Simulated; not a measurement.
# Li2HN (R3m): following an unstable mode, part 2 of 2

Which phase does Li2HN (R3m) fall into along its unstable mode, and how much energy does it gain?

DFT LDA, scalar-relativistic, plane waves, PAW; PAW set soft_1.

So far. Step 5 (Energy along the mode, all amplitudes (two of the runs …): The lowest of the steps tried is at 0.22 Å, 1.49 meV/atom below the parent; the bottom of the well need not coincide with a step. Step 7 (The new phase in its own primitive cell): The largest force component left is 0.51 meV/Å and the pressure is -0.001 GPa, within the tolerances set. The cell now holds 7.31 Å³/atom.

### 8. Modes of the new phase, k-mesh 8×8×10

A relaxed structure may still be a saddle point, so its zone-centre modes are computed. The response to a homogeneous field gives the Born charges and the dielectric tensor.

input.yaml

```yaml
crystal:
  lattice:
    - [2.3457958532, -7.6047621939, 0.000106327]
    - [2.3457958532, 7.6047621939, 0.000106327]
    - [-2.3337655049, 0.0, 2.4571232106]
  atoms:
    - { symbol: Li, position: [0.4359152096, 0.5914502296, 0.5147399585] }
    - { symbol: Li, position: [0.0893089286, 0.9061140941, 0.4179479381] }
    - { symbol: Li, position: [0.7517501203, 0.2546145465, 0.4957620136] }
    - { symbol: Li, position: [0.2546145465, 0.7517501203, 0.4957620136] }
    - { symbol: Li, position: [0.9061140941, 0.0893089286, 0.4179479381] }
    - { symbol: Li, position: [0.5914502296, 0.4359152096, 0.5147399585] }
    - { symbol: H, position: [0.8719229949, 0.8719229949, 0.6060480827] }
    - { symbol: H, position: [0.462538518, 0.1389101725, 0.0048521656] }
    - { symbol: H, position: [0.1389101725, 0.462538518, 0.0048521656] }
    - { symbol: "N", position: [0.6752915867, 0.3406679744, 0.9780881813] }
    - { symbol: "N", position: [0.3406679744, 0.6752915867, 0.9780881813] }
    - { symbol: "N", position: [0.0165496767, 0.0165496767, 0.0132205622] }
kpoints:
  mp_grid: { grid: [8, 8, 10] }
hamiltonian:
  xc: lda
  pseudopotentials: { kind: paw, paw: { folder: soft_1 }, xc_functional: pbe }
scf:
  occupations: { method: fixed }
output:
  eigenvalues: true
phonons:
  method: dfpt
  dielectric: true
  rigid_motions: translations
```

On the command line:

```sh
$ dft run input.yaml --threads 4 --pin off --max-ram 10240MiB --backend cpu --events-out ev --progress --plain --runs-dir out
```

Elapsed: 8 min, on 4 threads of Intel Xeon Platinum 8375C at 2.90GHz (Ice Lake), shared host; peak memory 3.7 GiB; 30 min of CPU time.

Numbers from this step:

- sum-rule residual before enforcement: 3.77e-5 eV/Å²
- miss of the charge sum rule: 0.003418 e
- estimated error of the dielectric tensor: 0.01223
- estimated error of the Born charges: 0.007943 e
- point group: m
- highest optical mode at the zone centre (no LO-TO term): 3236 cm⁻¹
- lowest optical zone-centre mode: 140.0 cm⁻¹
- mean high-frequency dielectric constant: 3.839
- largest Born charge (third of the trace): -1.883 e
- mean static dielectric constant: 12.45
- top of the zone-centre spectrum with the field: 3236 cm⁻¹

Without the LO-TO term. Patterns of degenerate modes are one choice out of their space. Modes at Γ, with each element's share of the kinetic energy; the lowest 24 and highest 6 of 36:

| mode | frequency (cm⁻¹) | symmetry | Li % | H % | N % |
| --- | --- | --- | --- | --- | --- |
| 1 | 0.0 | acoustic | 48 | 3 | 48 |
| 2 | 0.0 | acoustic | 48 | 3 | 48 |
| 3 | 0.0 | acoustic | 48 | 3 | 48 |
| 4 | 140.0 | A' | 73 | 14 | 12 |
| 5 | 174.2 | A'' | 79 | 2 | 19 |
| 6 | 185.3 | A' | 77 | 1 | 23 |
| 7 | 213.1 | A' | 57 | 3 | 39 |
| 8 | 216.5 | A'' | 88 | 3 | 8 |
| 9 | 235.9 | A'' | 56 | 6 | 38 |
| 10 | 311.7 | A'' | 22 | 6 | 72 |
| 11 | 314.9 | A' | 49 | 8 | 43 |
| 12 | 353.1 | A' | 31 | 4 | 65 |
| 13 | 357.0 | A'' | 38 | 7 | 56 |
| 14 | 364.2 | A' | 29 | 3 | 68 |
| 15 | 373.4 | A'' | 49 | 5 | 46 |
| 16 | 383.7 | A' | 57 | 2 | 41 |
| 17 | 391.2 | A'' | 45 | 3 | 52 |
| 18 | 406.0 | A' | 67 | 3 | 31 |
| 19 | 424.4 | A' | 56 | 1 | 43 |
| 20 | 424.7 | A'' | 77 | 2 | 20 |
| 21 | 488.0 | A'' | 90 | 1 | 8 |
| 22 | 490.1 | A' | 95 | 4 | 0 |
| 23 | 527.9 | A'' | 96 | 0 | 3 |
| 24 | 545.6 | A'' | 96 | 2 | 2 |
| 31 | 1013.2 | A'' | 11 | 88 | 1 |
| 32 | 1051.8 | A'' | 11 | 89 | 0 |
| 33 | 1056.7 | A' | 12 | 87 | 0 |
| 34 | 3175.5 | A' | 0 | 93 | 7 |
| 35 | 3175.8 | A'' | 0 | 93 | 7 |
| 36 | 3236.1 | A' | 0 | 93 | 7 |

Displacements in mode 4 (140.0 cm⁻¹), the largest set to 1:
```
Li1  0.14 -0.27 -0.01
Li2  0.21 -0.45 -0.32
Li3 -0.13  0.15  0.11
Li4 -0.13 -0.15  0.11
Li5  0.21  0.45 -0.32
Li6  0.14  0.27 -0.01
H7   1.00  0.00  0.53
H8  -0.06  0.12  0.07
H9  -0.06 -0.12  0.07
N10 -0.08 -0.05 -0.02
N11 -0.08  0.05 -0.02
N12 -0.13  0.00  0.22
```

Displacements in mode 24 (545.6 cm⁻¹), the largest set to 1:
```
Li1 -0.96  0.01 -0.77
Li2 -0.99 -0.45 -0.57
Li3  0.38 -0.04  0.46
Li4 -0.38 -0.04 -0.46
Li5  0.99 -0.45  0.57
Li6  0.96  0.01  0.77
H7   0.00  1.00  0.00
H8   0.09  0.11  0.01
H9  -0.09  0.11 -0.01
N10  0.07  0.08 -0.04
N11 -0.07  0.08  0.04
N12  0.00  0.23  0.00
```

Optical modes at the zone centre, without and with the macroscopic field of the longitudinal modes; each column is sorted by frequency, so a row need not hold one and the same mode. Modes with and without the field, by row:

| rank among optical modes | no field (cm⁻¹) | q along (1, 0, 0) (cm⁻¹) | q along (0, 1, 0) (cm⁻¹) | q along (0, 0, 1) (cm⁻¹) |
| --- | --- | --- | --- | --- |
| 1 | 140 | 165 | 140 | 146 |
| 2 | 174.2 | 174.2 | 175.8 | 174.2 |
| 3 | 185.3 | 190.4 | 185.3 | 186.6 |
| 4 | 213.1 | 216.5 | 213.1 | 216.5 |
| 5 | 216.5 | 218.5 | 227.8 | 217.6 |
| 6 | 235.9 | 235.9 | 236.3 | 235.9 |
| 7 | 311.7 | 311.7 | 314.9 | 311.7 |
| 8 | 314.9 | 322.3 | 327.9 | 324.1 |
| 9 | 353.1 | 353.1 | 353.1 | 357 |
| 10 | 357 | 357 | 357.5 | 363.9 |
| 11 | 364.2 | 365.9 | 364.2 | 373.4 |
| 12 | 373.4 | 373.4 | 383.7 | 377.1 |
| 13 | 383.7 | 391.2 | 388.7 | 391.2 |
| 14 | 391.2 | 403.3 | 406 | 395.6 |
| 15 | 406 | 411.7 | 410.3 | 406.1 |
| 16 | 424.4 | 424.7 | 424.4 | 424.7 |
| 17 | 424.7 | 488 | 482.1 | 488 |
| 18 | 488 | 490.1 | 490.1 | 489.9 |
| 19 | 490.1 | 527.9 | 523.6 | 527.9 |
| 20 | 527.9 | 545.6 | 542.2 | 545.6 |
| 21 | 545.6 | 564.4 | 566.8 | 552.7 |
| 22 | 566.8 | 588.8 | 622.7 | 613.6 |
| 23 | 639 | 640.5 | 639 | 639 |
| 24 | 640.5 | 642.6 | 646.6 | 640.5 |
| 25 | 822.2 | 824.1 | 822.2 | 824 |
| 26 | 939.2 | 939.7 | 939.2 | 940.1 |
| 27 | 982.6 | 982.6 | 990 | 982.6 |
| 28 | 1013 | 1013 | 1013 | 1013 |
| 29 | 1052 | 1052 | 1055 | 1052 |
| 30 | 1057 | 1057 | 1057 | 1063 |
| 31 | 3176 | 3176 | 3176 | 3176 |
| 32 | 3176 | 3176 | 3176 | 3176 |
| 33 | 3236 | 3236 | 3236 | 3236 |

Born charge (rows field, columns displacement) (e), principal values of the symmetric part by kind of site:

| atom | atoms with these values | low | middle | high | mean |
| --- | --- | --- | --- | --- | --- |
| Li1 | 2 | 0.79 | 0.84 | 0.88 | 0.84 |
| Li2 | 2 | 0.84 | 0.88 | 0.90 | 0.87 |
| Li3 | 2 | 0.82 | 0.86 | 0.87 | 0.85 |
| H7 | 1 | -0.17 | 0.29 | 0.35 | 0.16 |
| H8 | 2 | -0.18 | 0.32 | 0.35 | 0.16 |
| N10 | 2 | -2.05 | -2.00 | -1.53 | -1.86 |
| N12 | 1 | -2.13 | -1.94 | -1.58 | -1.88 |

In full for H8:

```
-0.18  0.02  0.01
 0.03  0.34  0.02
 0.01  0.01  0.32
```

High-frequency dielectric tensor:

```
 3.61  0.00 -0.09
 0.00  4.02  0.00
-0.09  0.00  3.89
```

Static dielectric tensor (ions relaxed, fixed cell):

```
12.97  0.00 -2.81
 0.00 12.78  0.00
-2.81  0.00 11.61
```

Transverse modes. Infrared lines, with heights relative to the strongest, the 30 strongest of 31:

| position (cm⁻¹) | lines merged | relative intensity |
| --- | --- | --- |
| 140 | 1 | 22 |
| 174 | 1 | 2.0 |
| 185 | 1 | 3.4 |
| 213 | 1 | 7.7 |
| 216 | 1 | 16 |
| 236 | 1 | 0.3 |
| 312 | 1 | 41 |
| 315 | 1 | 41 |
| 353 | 1 | 59 |
| 357 | 1 | 2.5 |
| 364 | 1 | 8.6 |
| 373 | 1 | 79 |
| 384 | 1 | 74 |
| 391 | 1 | 11 |
| 406 | 1 | 4.2 |
| 424 | 1 | 100 |
| 425 | 1 | 39 |
| 488 | 1 | 7.0 |
| 528 | 1 | 3.0 |
| 546 | 1 | 2.6 |
| 567 | 1 | 4.4 |
| 639 | 1 | 0.8 |
| 640 | 1 | 0.6 |
| 822 | 1 | 3.0 |
| 939 | 1 | 1.3 |
| 983 | 1 | 8.8 |
| 1052 | 1 | 3.7 |
| 1057 | 1 | 8.1 |
| 3176 | 2 | 1.0 |
| 3236 | 1 | 1.1 |

Before it was imposed, the acoustic sum rule was missed by 3.8e-5 eV/Å² and the charge sum rule by 0.0034 e. Small misses are needed for a sound result but don't prove that mesh and cutoff are converged. The lowest optical mode is real, 140 cm⁻¹.

### 9. Results

```
unstable mode of the parent                                                      : q = (0, 0.333, 0.333), 474i cm⁻¹
depth at the lowest point sampled                                                : 1.49 meV/atom
largest atomic shift at that point                                               : 0.22 Å
space group reached (within 0.01 Å)                                              : Cm
energy gained over the parent (first relaxation, on the mesh of the frozen mode) : 64.0 meV/atom
volume per atom, phase reached                                                   : 7.31 Å³
gap on the k-mesh, phase reached                                                 : 2.35 eV
lowest optical zone-centre mode, phase reached                                   : 140 cm⁻¹
highest optical mode at the zone centre (no LO-TO term), phase reached           : 3236 cm⁻¹
```

Along this mode the structure falls into Cm, 64.0 meV/atom below the parent. At the parent's cell the well is 1.486 meV/atom deep on the steps tried, with its lowest point at a shift of 0.22 Å. Relaxing atoms and cell changes the gain by +62.48 meV/atom against the lowest step (energies at zero smearing). Most of the total comes from this relaxation. The new phase has no imaginary mode at the zone centre of its cell; other wavevectors were not checked. Of the 2 patterns followed to their end from this parent, this one reaches the lowest energy. Each path keeps the symmetry of its pattern, so a lower phase may lie along a pattern not tried. The program warns that the interpolation holds no quadrupole term, so branches close to Γ can be off in this crystal. The PAW files were made for PBE and serve the other functionals too.

[Logs are printed without paths, hosts, clocks, repeated set-up lines and the standing remarks that a program may print on its own settings, such as how far it seeks lower states.]

[Hosts, paths, dates, database ids (printed as entryN), source tags and the programs' standing remarks are cut or masked in the printed files.]
